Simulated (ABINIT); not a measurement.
# Mo: vibrational entropy S against temperature, fitted and tested on a withheld row

System: Mo, 1 Mo in the cell, space group Im-3m. Cell as run: a = 2.711, b = 2.711, c = 2.711 Å, angles 109.5, 109.5, 109.5°, 1 atoms. From the study “Mo (Im-3m): phonons and their coupling to the electrons”.

Method: DFT PBEsol, scalar-relativistic, plane waves, PseudoDojo norm-conserving pseudopotentials (ABINIT 10.8.3). Settings shared by all rows: cutoff 36 Ha, 12×12×12 k-mesh, nonlocal form Legendre, Gaussian occupations, smearing width 0.01 Ha, 4×4×4 q-mesh, DOS mesh 20×20×20. The base run prints -0.59 GPa, mostly the error of a finite basis; the relaxation, with a smoothed and higher cutoff, had brought the cell to rest. These are harmonic frequencies at zero temperature: anharmonic shifts and linewidths and thermal expansion are left out.

Harmonic thermodynamic functions per atom, summed over the density of states scaled to three modes an atom; melting is ignored.

Computed values, one withheld:

```csv
temperature (K),vibrational entropy S (J/mol-atom/K)
0,0.00
50,1.10
100,6.77
200,19.02
300,28.02
400,34.78
500,?
600,44.60
700,48.38
800,51.67
900,54.58
1000,57.18
```

Choose a law, fit it, and give the withheld vibrational entropy S (temperature = 500 K).

**Law.** At high temperature the harmonic entropy is S = 3R [ln(T/θ₀) + 1] + b/T², with kθ₀ the geometric mean of ħω, so S − 3R ln T is a straight line in 1/T² (3R = 24.943 J/(mol K), T in K). Only rows from 300 K up are used. In symbols, S − 3R ln T = c0 + c1 (10⁴/T²), with vibrational entropy S in J/mol-atom/K.

**Fit.** Least squares on 7 rows: the means are 0.0371096 for 10⁴/T² and -114.884 for S − 3R ln T; the sums about the means are Sxx = 0.00829651 and Sxy = 0.0710115. So c1 = Sxy/Sxx = 8.5592 and c0 = -114.884 − c1 × 0.0371096 = -115.202.

```csv
temperature (K),10⁴/T²,S − 3R ln T,computed,fit,computed − fit
300,0.11111,-114.2517,28.02,28.021,-0.001
400,0.0625,-114.6675,34.78,34.780,0.000
600,0.027778,-114.9612,44.60,44.597,0.003
700,0.020408,-115.0262,48.38,48.379,0.001
800,0.015625,-115.0669,51.67,51.669,0.001
900,0.012346,-115.0949,54.58,54.579,0.001
1000,0.01,-115.1229,57.18,57.186,-0.006
```

The intercept is 3R (1 − ln θ₀), so θ₀ = exp(1 − c0/3R) = 275 K, or 191 cm⁻¹.

**Prediction.** At temperature = 500 K, 10⁴/T² = 0.04, the fit gives S − 3R ln T = -114.8596, so the law predicts 40.154 J/mol-atom/K. The computed value is 40.16 J/mol-atom/K, within one unit of its last digit of the prediction. The row lies between fitted rows, so this is an interpolation.

Measured cost of this study's runs, whether or not they are used above (ABINIT, PBEsol, Mo, 1 atom, k-mesh 12×12×12, cutoff 36 Ha), on shared hosts:

| run | q-mesh | hardware | wall time |
| --- | --- | --- | --- |
| single point | – | 4 MPI ranks of Intel Xeon Platinum 8488C (Sapphire Rapids) | 8.3 s |
| phonons by linear response | 4×4×4 | 4 MPI ranks of Intel Xeon Platinum 8488C (Sapphire Rapids) | 23 min |
| phonon density of states | 4×4×4 | 1 thread of Intel Xeon Platinum 8488C (Sapphire Rapids) | 0.93 s |

Each time is that of one step. Some steps read the files of earlier runs, which need not all be listed here.

[Host names and launcher messages were left out of these logs when they were recorded.]

[Logs are printed without paths, hosts, clocks, repeated set-up lines and the standing remarks that a program may print on its own settings, such as how far it seeks lower states.]

[Hosts, paths, dates, database ids (printed as entryN), source tags and the programs' standing remarks are cut or masked in the printed files.]
